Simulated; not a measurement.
**N_C in C (Fd-3m), charge −1**

Aim: the structure, spin and electronic states of N_C in C (Fd-3m) with charge −1. The model is a cell of 216 host atoms with 1 C taken out and 1 N put in.

Calculated with an electronic-structure code; plane-wave PAW DFT, PBEsol and HSE06; relaxation and single points of a defect supercell at fixed charge in a uniform background.

### Step 1. Starting point

The cell holds 216 atoms: 215 C and 1 N. Its edges and angles: a = 10.636 Å, b = 10.636 Å, c = 10.636 Å, α = 90.0°, β = 90.0°, γ = 90.0°. It derives from C (space group Fd-3m). Nearest the centre at fractional (0.417, 0.417, 0.417): N109 at 0.00 Å, C106 at 1.54 Å, C108 at 1.54 Å, C107 at 1.54 Å, C105 at 1.54 Å, C110 at 2.51 Å, C111 at 2.51 Å, C112 at 2.51 Å. The cell carries charge −1.

The host's dielectric constants go in as inputs: 5.86 for the electrons alone, 5.86 with the ions, computed on the host (DFPT, PBEsol).

The cell's shortest repeat is 10.6 Å.

### Step 2. Relaxation, PBEsol

Random displacements of about 0.05 Å break the site symmetry at the start, so that the relaxation can reach a distorted minimum if there is one. Forces are taken at one point at (¼, ¼, ¼). The cell holds 1 electron more than the neutral one, with a uniform background that keeps it neutral on the whole.

The input, qm1.relax/input.yaml:

```yaml
crystal:
  lattice:
    - [3.5453777, 0.0, 0.0]
    - [0.0, 3.5453777, 0.0]
    - [0.0, 0.0, 3.5453777]
  atoms:
    - { symbol: C, position: [0.0, 0.0, 0.0] }
    - { symbol: C, position: [0.0, 0.5, 0.5] }
    - { symbol: C, position: [0.5, 0.0, 0.5] }
    - { symbol: C, position: [0.5, 0.5, 0.0] }
    - { symbol: C, position: [0.25, 0.25, 0.25] }
    - { symbol: C, position: [0.25, 0.75, 0.75] }
    - { symbol: C, position: [0.75, 0.25, 0.75] }
    - { symbol: C, position: [0.75, 0.75, 0.25] }
  supercell: [3, 3, 3]
  defects: [{ substitution: { at: 108, symbol: "N" } }]
total_charge: -1
basis:
  ecutwfc: 420
  xc_grid: 2
hamiltonian:
  xc: pbesol
  pseudopotentials: { kind: paw, paw: { folder: soft_1 }, xc_functional: pbe }
kpoints:
  mp_grid: { grid: [1, 1, 1], shift: [0.25, 0.25, 0.25] }
scf:
  occupations: { method: fixed }
  max_iter: 80
output:
  forces: true
  charged_corrections:
    epsilon: 5.86
    static_epsilon: 5.86
    defect_position: [0.416667, 0.416667, 0.416667]
relax:
  f_tol: 0.02
  max_steps: 60
  random_displacement: { amplitude: 0.05, seed: 11 }
checkpoint:
  write: "../qm1.relax.run"
  compress: false
  write_wavefunctions: true
  write_every: 100000
```

Launch:

```console
> dft run input.yaml --threads 32 --pin off --max-ram 84787MiB --backend cuda --events-out ev --progress --plain --runs-dir out --max-vram 78GiB
```

Numbers of over 12 decimals in the logs are rounded to 6 here.

Output:

```text
[... repeated set-up lines and file paths are left out, and long positions are rounded to six places ...]
Engine: dft, aarch64-unknown-linux-gnu
Pseudopotentials: kind: paw
Pseudopotential: C, paw, valence charge 4, recommended cutoff 420 eV (normal), soft_1/C.paw
Pseudopotential: N, paw, valence charge 5, recommended cutoff 420 eV (normal), soft_1/N.paw
Functional definition: PBEsol
  exchange = pbesol_x
  correlation = pbesol_c
[...]
Crystal: 216 atoms, lattice volume = 1203.237 Å³
Basis set: ecut = 420 eV, 23583 PW (Γ), exchange–correlation on 144×144×144 points (8 copies of the dense FFT grid, shifted against one another)
Bands: 649, of which v1, the nominal top of the filled ones, is band 433 counted from 1 (432 counted from 0)
Symmetry: 1 space group operations
k-points: 1
Non-local potential: C, projectors of the file, l = 0: 2, l = 1: 2, l = 2: 1
Non-local potential: N, projectors of the file, l = 0: 2, l = 1: 2, l = 2: 1
PAW form: soft (Blöchl's): semilocal exchange-correlation on the pseudo side does not see the compensation charge
PAW frozen core: C, regenerated for the run's functional, and the local potential with it (the file was generated under x = pbe(κ = 0.804, μ = 0.219515), c = pbe(β = 0.066725))
PAW frozen core: N, regenerated for the run's functional, and the local potential with it (the file was generated under x = pbe(κ = 0.804, μ = 0.219515), c = pbe(β = 0.066725))
PAW one-centre angular grid: C, 110 points (default); XC on 64 Gauss nodes
PAW one-centre angular grid: N, 110 points (default); XC on 64 Gauss nodes
Initial density: superposition of atomic densities (chi_scale 0.1, normalization cell, long waves kept (reshape's long-wave potential 0.20 eV rms))
Initial wavefunctions: pseudopotential atomic-orbital guess
[...]
Functional: x = pbesol(κ = 0.804, μ = 0.123457), c = pbesol(β = 0.046)
SCF iter   1: F=—  HF=-53445.066148 eV  |Δ(HF+E_count)|=         —  Δρ=1.41e-1  dr2=1.79e2  Hψ=2188
preconditioner: auto → Resta (q_TF=auto, 2.583 Å⁻¹)  ε∞=4.3  [insulator: Δε(μ)=0.048 eV  Ē_g=17.304 eV  n_scr=364 (ndim 8)  ℏωp=31.5 eV  f_vac=0.000  ε∞_Penn≈4.3]
SCF iter   2: F=—  HF=-53397.597071 eV  |Δ(HF+E_count)|=    4.75e1  Δρ=7.63e-2  dr2=5.05e1  Hψ=1103
[...]
SCF iter   9: F=-53378.284570 eV  HF=-53378.284570 eV  |Δ(HF+E_count)|=   2.41e-8  Δρ=6.89e-6  dr2=5.87e-7  Hψ=1451
SCF 1 converged in 9 iterations: F = -53378.284570 eV  dr2 = 5.87e-7
  greatest PAW one-centre occupation: 0.818 electrons in one spin orbital (limit 2), on the N atom at site 108 (counted from 0), in its partial waves of l = 0
relax step   1: F+E_penalty+E_count = -53378.28457001 eV  Δ(F+E_penalty+E_count) = +0.000e0 eV  max|allowed force component| = 3.581e0 eV/Å  Δτ_max = 0.0000 Å  (9 SCF iters, dr2 threshold 1.00e-5 eV, accepted)
[... the SCF cycles and remarks between the steps are left out from here to the last step ...]
relax step   2: F+E_penalty+E_count = -53387.89527363 eV  Δ(F+E_penalty+E_count) = -9.611e0 eV  max|allowed force component| = 1.944e0 eV/Å  Δτ_max = 0.0621 Å  (6 SCF iters, dr2 threshold 1.00e-4 eV, accepted)
relax step   3: F+E_penalty+E_count = -53390.21202737 eV  Δ(F+E_penalty+E_count) = -2.317e0 eV  max|allowed force component| = 3.357e-1 eV/Å  Δτ_max = 0.0801 Å  (6 SCF iters, dr2 threshold 1.00e-4 eV, accepted)
relax step   4: F+E_penalty+E_count = -53390.23487624 eV  Δ(F+E_penalty+E_count) = -2.285e-2 eV  max|allowed force component| = 4.715e-1 eV/Å  Δτ_max = 0.0255 Å  (5 SCF iters, dr2 threshold 7.05e-6 eV, accepted)
relax step   5: F+E_penalty+E_count = -53390.26679198 eV  Δ(F+E_penalty+E_count) = -3.192e-2 eV  max|allowed force component| = 3.310e0 eV/Å  Δτ_max = 0.1942 Å  (7 SCF iters, dr2 threshold 1.39e-5 eV, accepted)
relax step   6: F+E_penalty+E_count = -53390.36069770 eV  Δ(F+E_penalty+E_count) = -9.391e-2 eV  max|allowed force component| = 1.266e0 eV/Å  Δτ_max = 0.1257 Å  (6 SCF iters, dr2 threshold 1.00e-4 eV, accepted)
relax step   7: F+E_penalty+E_count = -53391.35623577 eV  Δ(F+E_penalty+E_count) = -9.955e-1 eV  max|allowed force component| = 1.083e0 eV/Å  Δτ_max = 0.2000 Å  (6 SCF iters, dr2 threshold 1.00e-4 eV, accepted)
relax step   8: F+E_penalty+E_count = -53391.42956220 eV  Δ(F+E_penalty+E_count) = -7.333e-2 eV  max|allowed force component| = 6.014e-1 eV/Å  Δτ_max = 0.1019 Å  (5 SCF iters, dr2 threshold 1.00e-4 eV, accepted)
relax step   9: F+E_penalty+E_count = -53391.42123481 eV  Δ(F+E_penalty+E_count) = +8.327e-3 eV  max|allowed force component| = 5.815e-1 eV/Å  Δτ_max = 0.0391 Å  (5 SCF iters, dr2 threshold 1.00e-4 eV, rejected (line search))
relax step  10: F+E_penalty+E_count = -53391.46992159 eV  Δ(F+E_penalty+E_count) = -4.036e-2 eV  max|allowed force component| = 7.214e-1 eV/Å  Δτ_max = 0.0196 Å  (7 SCF iters, accepted)
relax step  11: F+E_penalty+E_count = -53391.48254516 eV  Δ(F+E_penalty+E_count) = -1.262e-2 eV  max|allowed force component| = 1.602e-1 eV/Å  Δτ_max = 0.0154 Å  (4 SCF iters, dr2 threshold 1.00e-4 eV, accepted)
relax step  12: F+E_penalty+E_count = -53391.48395292 eV  Δ(F+E_penalty+E_count) = -1.408e-3 eV  max|allowed force component| = 1.381e-1 eV/Å  Δτ_max = 0.0118 Å  (4 SCF iters, dr2 threshold 1.60e-6 eV, accepted)
relax step  13: F+E_penalty+E_count = -53391.48536548 eV  Δ(F+E_penalty+E_count) = -1.413e-3 eV  max|allowed force component| = 6.692e-2 eV/Å  Δτ_max = 0.0091 Å  (4 SCF iters, dr2 threshold 1.19e-6 eV, accepted)
relax step  14: F+E_penalty+E_count = -53391.48584923 eV  Δ(F+E_penalty+E_count) = -4.838e-4 eV  max|allowed force component| = 6.963e-3 eV/Å  Δτ_max = 0.0025 Å  (4 SCF iters, dr2 threshold 1.05e-6 eV, accepted)
[...]
iter 1 solved again at ethr=1.77e-11 eV; its pass at ethr=3.10e-3 eV (dr2=1.53e-7 eV) is discarded
SCF iter   1: F=—  HF=-53391.482501 eV  |Δ(HF+E_count)|=         —  Δρ=4.54e-6  dr2=1.54e-7  Hψ=1861
[...]
SCF iter   2: F=—  HF=-53391.485849 eV  |Δ(HF+E_count)|=   3.35e-3  Δρ=2.64e-6  dr2=5.07e-8  Hψ=1766
SCF iter   3: F=-53391.485849 eV  HF=-53391.485849 eV  |Δ(HF+E_count)|=   1.88e-9  Δρ=6.77e-7  dr2=6.82e-9  Hψ=1581
SCF 15 converged in 3 iterations: F = -53391.485849 eV  dr2 = 6.82e-9
relax step  15: F+E_penalty+E_count = -53391.48584926 eV  Δ(F+E_penalty+E_count) = -3.021e-8 eV  max|allowed force component| = 6.933e-3 eV/Å  Δτ_max = 0.0000 Å  (3 SCF iters, accepted)
[...]
NSCF: frozen V_eff on 1 k-points
the band table was solved once a step of the walk had ended and its energy, with any forces and stress, was formed, with the checks that follow a solve (3479 applications of the Hamiltonian). They found nothing against the state; [...]
SCF converged after 3 iterations
Free energy (F): -53391.485849 eV
Harris-Foulkes:  -53391.485849 eV  (|F-HF|=4.60e-9)
Internal energy: -53391.485849 eV  (E = F + TS)
E sigma→0 (E₀):  -53391.485849 eV
Fermi energy:    17.025977 eV
--- Per-component energies (eV) ---
  E_band       = 3922.041493
  E_kinetic    = 19564.190102
  E_local      = -11828.716265  (includes V_loc(G=0)·N_el)
  E_nonlocal   = 4991.544468
  E_hartree    = 2829.429100
  E_xc         = -10292.943257
  E_vxc        = -12755.923945  (∫ρ·V_xc dr)
  E_paw        = -20787.242460  (= ΣΔE_a)
  E_vpaw       = -1707.917482  (= ΣTr[D̂ρ^β])
  E_aug_tail   = 0.005330  (compensation charges beyond the density's cutoff)
  E_ewald      = -37872.317571
  E_core_change = 4.564703  (= ΣΔE_core)
  E_smearing   = -0.000000  (= −TS)
  E_closure    = 0.000000  (closes the sum)
  E_deformation_potential = -21.952757  (in the stress; not in F)
  Σ components = -53391.485849   (vs F -53391.485849, Δ=0.00e0)
--- Forces (eV/Å), atoms counted from 1 ---
  atom   1  C     -0.00014037    -0.00018110    -0.00013302
  atom   2  C     -0.00069270    -0.00051137    -0.00061171
  [... 4 atoms left out ...]
  [... 210 more lines of this table ...]
  max |Σ_I F_I| component: 4.06e-5 eV/Å
--- Charged-cell corrections in eV (Makov–Payne, q = -1.000 e, ε = 5.860) ---
  F (periodic)     = -53391.485849  (uncorrected; the corrections below are reported, never added to it)
  E_corr1          = +0.327752  (monopole, q²α_M/2εL)
  F Makov-Payne    = -53391.158097  (F + E_corr1; no measured alignment; for a localised charge, not one spread in a band: unchecked)
  no potential alignment in this run, which stands beside a crystal: run the host's input off dft write-host-input, and read the two finished runs by dft place-levels (neither reads a slab, a wire or a sheet, whose cell leaves a vacuum)
--- Band table (eV) ---
  k-point 0: bands = ["-8.0287", "-7.6429", "-7.4581", "-7.4241", "-7.1158", "-6.9356", "-6.8973", "-6.6209", "-6.4294", "-6.4227", [... rest cut ...]
--- Relaxed structure (15 steps of the walk, 14 accepted, 0 SCFs on fresh bases) ---
  F+E_penalty+E_count = -53391.48584926 eV   max|allowed force component| = 6.933e-3 eV/Å
  atoms:
    - { symbol: C, position: [-0.000262, -0.000198, 0.000117] }
    - { symbol: C, position: [0.000304, 0.166474, 0.166790] }
    [... 4 atoms left out ...]
  [... 210 more lines of this table ...]
```

Elapsed: 18 s, on 1 × NVIDIA GB200 with 32 threads of Arm Neoverse V2, shared host; peak memory 1.9 GiB; 91 s of CPU time.

Step by step:

```csv
step,energy less that of the first step (eV),largest force component (eV/Å)
1,0.0000,3.5812
2,-9.6107,1.9444
3,-11.9275,0.3357
4,-11.9503,0.4715
5,-11.9822,3.3101
6,-12.0761,1.2662
7,-13.0717,1.0826
8,-13.1450,0.6014
9,-13.1367,0.5815
10,-13.1854,0.7214
11,-13.1980,0.1602
12,-13.1994,0.1381
13,-13.2008,0.0669
14,-13.2013,0.0070
15,-13.2013,0.0069
```

Relaxation step 9 was tried and not accepted.

The atoms that moved most (Å, from the sites as typed, ahead of the random displacement, the mean shift of all atoms taken out):

```csv
atom,dx,dy,dz,length
N109,0.196,-0.190,-0.191,0.333
C106,-0.171,0.164,0.164,0.288
C108,0.025,-0.062,-0.024,0.071
C107,0.025,-0.023,-0.062,0.071
C105,0.061,-0.023,-0.023,0.069
C110,-0.045,0.019,0.019,0.052
C39,-0.021,0.043,0.019,0.052
C40,-0.021,0.019,0.043,0.052
```

The largest force component ends at 0.0069 eV/Å, within the tolerance of 0.02 eV/Å. The energy fell by 13.20 eV, counted from the randomly displaced start.

Neighbours of N109 at the end:

```csv
atom,distance (Å)
C107,1.435
C108,1.435
C105,1.441
C106,2.157
C103,2.286
C88,2.287
C78,2.290
C112,2.496
C111,2.497
C102,2.499
C86,2.500
C31,2.503
C16,2.503
```

Among the bonds that opened: C106–N109 1.54 to 2.16 Å.

### Step 3. Single point on the relaxed structure

The relaxed structure is kept and the sampling changed to a 2×2×2 shifted mesh. This run also reports how far each state near the gap is spread.

The sampling is now a 2×2×2 shifted mesh.

The input, qm1.semi/input.yaml:

```yaml
crystal:
  checkpoint: "../qm1.relax.run"
  host: checkpoint
total_charge: -1
basis:
  ecutwfc: 420
  xc_grid: 2
hamiltonian:
  xc: pbesol
  pseudopotentials: { kind: paw, paw: { folder: soft_1 }, xc_functional: pbe }
kpoints:
  mp_grid: { grid: [2, 2, 2], shift: [0.5, 0.5, 0.5] }
scf:
  occupations: { method: fixed }
  max_iter: 80
output:
  forces: true
  charged_corrections:
    epsilon: 5.86
    static_epsilon: 5.86
    defect_position: [0.416667, 0.416667, 0.416667]
  eigenvalues: true
  eigenstates: { localisation: true }
checkpoint:
  read: "../qm1.relax.run"
  write: "../qm1.semi.run"
  compress: false
  write_wavefunctions: false
  write_every: 100000
```

Output:

```text
[...]
Warning: the atoms were moved onto the symmetric positions of the space group found under crystal.symmetry.tolerance 1.0e-5 (fractional; [...]
Warning: checkpoint.read: the run can stay near the saved state's solution: 60 site(s) moved relative to the saved geometry (max |Δs| = 5.162e-6 fractional); [...]
crystal.checkpoint: the structure is that of <dir>, a `relax` run, at its step 15: its result, under pbesol at a charge of -1 e; 216 atoms read, 0 with a starting moment; crystal.structure_sha256 for this input is
[...]
device memory: the entry about to start is reckoned to put 17.6 GiB on a device that reports 182.5 GiB free (of which the cap on the GPU budget leaves the run 78.0 GiB)
GPU FFT provider: cuFFT
GPU libraries: cuBLAS 13.8.1, cuFFT 12.4.0, cuSOLVER 12.3.2
GPU matrix products: emulated (plane waves: as basis.precision tells), large ones in fixed point in workspaces of 1.00 GiB
Crystal: 216 atoms, lattice volume = 1203.237 Å³
Basis set: ecut = 420 eV, 23583 PW (Γ), exchange–correlation on 144×144×144 points (8 copies of the dense FFT grid, shifted against one another)
Bands: 649, of which v1, the nominal top of the filled ones, is band 433 counted from 1 (432 counted from 0)
Symmetry: 2 space group operations
[...]
k-points: 3 of 8 (time reversal used)
[...]
GPU buffer pool allocated for 373248 grid points (all kernels)
GPU transforms: local potential and band sums: pruned to the plane-wave sphere, on 72×72×72
[...]
SCF iter   6: F=-53391.460533 eV  HF=-53391.460533 eV  |Δ(HF+E_count)|=   3.22e-8  Δρ=5.47e-7  dr2=2.88e-9  Hψ=11179
SCF 1 converged in 6 iterations: F = -53391.460533 eV  dr2 = 2.88e-9
[...]
SCF converged after 6 iterations
Free energy (F): -53391.460533 eV
[...]
Internal energy: -53391.460533 eV  (E = F + TS)
E sigma→0 (E₀):  -53391.460533 eV
Fermi energy:    17.091966 eV
[...]
--- Forces (eV/Å), atoms counted from 1 ---
  atom   1  C      0.00700899     0.00864649     0.00864649
  atom   2  C      0.00367934     0.00660022     0.00660022
  [... 4 atoms left out ...]
  [... 210 more lines of this table ...]
  max |Σ_I F_I| component: 1.17e-5 eV/Å
--- Charged-cell corrections in eV (Makov–Payne, q = -1.000 e, ε = 5.860) ---
[...]
E_corr1          = +0.327752  (monopole, q²α_M/2εL)
[...]
--- Band table (eV) ---
[...]
```

The job ended after 3.9 s (1 × NVIDIA GB200 with 32 threads; peak memory 1.7 GiB; 45 s of CPU time).

Under PBEsol at a 2×2×2 shifted mesh the largest force component on this structure is 0.14 eV/Å, so it isn't at rest in these settings.

States next to the filling edge at the first k-point, on the run's own zero (eigenstates.tsv). The participation number counts the atoms that a state is spread over, of 216; bands count from 0.

```csv
spin,band,energy (eV),occupation,participation,largest share on,share
both,427,12.720,2.00,144.5,C141,0.02
both,428,12.745,2.00,176.8,C39,0.01
both,429,13.009,2.00,91.2,N109,0.08
both,430,13.283,2.00,209.4,C116,0.01
both,431,13.565,2.00,26.4,N109,0.17
both,432,17.037,2.00,6.1,C106,0.38
both,433,18.131,0.00,206.7,C146,0.01
both,434,18.142,0.00,198.6,C147,0.01
both,435,18.171,0.00,204.1,C149,0.01
both,436,18.251,0.00,170.0,C165,0.01
both,437,18.266,0.00,182.7,C167,0.01
```

Under PBEsol at the first k-point of a 2×2×2 shifted mesh, the highest filled state is spread over 6 of 216 atoms, and the lowest empty one, 1.09 eV above it, is spread over 207 of 216 atoms.

### Step 4. Relaxation, HSE06

A change of functional changes the forces, most of all where a carrier localises, so the structure is relaxed again under HSE06.

The sampling is now the zone centre alone.

The input, qm1.hrelax/input.yaml:

```yaml
crystal:
  checkpoint: "../qm1.relax.run"
  host: checkpoint
total_charge: -1
basis:
  ecutwfc: 420
  xc_grid: 2
hamiltonian:
  xc: hse06
  pseudopotentials: { kind: paw, paw: { folder: soft_1 } }
kpoints:
  mp_grid: { grid: [1, 1, 1] }
scf:
  occupations: { method: fixed }
  max_iter: 80
output:
  forces: true
  charged_corrections:
    epsilon: 5.86
    static_epsilon: 5.86
    defect_position: [0.416667, 0.416667, 0.416667]
relax:
  f_tol: 0.02
  max_steps: 40
  escape_saddle: false
checkpoint:
  read: "../qm1.relax.run"
  write: "../qm1.hrelax.run"
  compress: false
  write_wavefunctions: true
  write_every: 100000
```

Output:

```text
[...]
Warning: checkpoint.read: hamiltonian.xc differs: saved pbesol, current hse06; the SCF iterates under this deck's functional from the saved state
[...]
exact exchange: scf.exx.singularity resolves to wigner_seitz, which cuts the screened interaction at the faces of the exchange supercell's Wigner-Seitz cell, so that each pair interacts once, at the shortest of its separations (the periodic images that this [...]
[...]
davidson cushion auto → on  (no smearing: the cushion is to keep the highest requested band from converging to the state above it; pin scf.eigensolver.cushion to override)
[...]
Crystal: 216 atoms, lattice volume = 1203.237 Å³
Basis set: ecut = 420 eV, 23583 PW (Γ), exchange–correlation on 144×144×144 points (8 copies of the dense FFT grid, shifted against one another)
Bands: 649, of which v1, the nominal top of the filled ones, is band 433 counted from 1 (432 counted from 0)
Symmetry: 2 space group operations
[...]
Free energy (F): -54301.064086 eV
[...]
Internal energy: -54301.064086 eV  (E = F + TS)
E sigma→0 (E₀):  -54301.064086 eV
Fermi energy:    16.626251 eV
[...]
--- Forces (eV/Å), atoms counted from 1 ---
  atom   1  C      0.00020782    -0.00026612    -0.00026612
  atom   2  C     -0.00019344    -0.00036152    -0.00036152
  [... 4 atoms left out ...]
  [... 210 more lines of this table ...]
  max |Σ_I F_I| component: 1.60e-4 eV/Å
--- Charged-cell corrections in eV (Makov–Payne, q = -1.000 e, ε = 5.860) ---
[...]
E_corr1          = +0.327752  (monopole, q²α_M/2εL)
[...]
--- Band table (eV) ---
[...]
guard bands above this table: 59 of the run's 649 bands. The solve was not asked for them (output.publish_guard_bands: true or output.eigenvalues: true publishes all)
--- Relaxed structure (4 steps of the walk, 4 accepted, 0 SCFs on fresh bases) ---
  F+E_penalty+E_count = -54301.06408568 eV   max|allowed force component| = 6.874e-3 eV/Å
  atoms:
    - { symbol: C, position: [-0.000249, -0.000191, 0.000124] }
    - { symbol: C, position: [0.000324, 0.166458, 0.166773] }
    [... 4 atoms left out ...]
  [... 210 more lines of this table ...]
```

Elapsed: 24 s, on 1 × NVIDIA GB200 with 32 threads; peak memory 2.5 GiB.

The steps of the relaxation:

```csv
step,energy less that of the first step (eV),largest force component (eV/Å)
1,0.0000,0.2583
2,-0.0046,0.1084
3,-0.0053,0.0470
4,-0.0055,0.0069
```

Forces are held to the 2 operations that the run works with; a distortion that breaks them can't arise in this run.

The atoms that moved most (Å):

```csv
atom,dx,dy,dz,length
N109,0.003,-0.009,-0.009,0.013
C106,0.001,0.006,0.006,0.008
```

The largest force component ends at 0.0069 eV/Å, within the tolerance of 0.02 eV/Å. The energy fell by 0.01 eV.

Neighbours of N109 at the end:

```csv
atom,distance (Å)
C107,1.434
C108,1.434
C105,1.434
C106,2.175
C88,2.280
C78,2.280
C103,2.280
C111,2.500
C112,2.500
C86,2.500
C16,2.500
C31,2.500
C102,2.500
```

(Part 1 of 2 ends here.)

[Logs are printed without paths, hosts, clocks, repeated set-up lines and the standing remarks that a program may print on its own settings, such as how far it seeks lower states.]

[Hosts, paths, dates, database ids (printed as entryN), source tags and the programs' standing remarks are cut or masked in the printed files.]

[A defect's name tells the site on which it was built; relaxed atoms can leave that site.]

[For some hosts the program warned that the k-mesh of the response run may be too coarse for force constants and the static dielectric constant; such warnings are not shown here.]
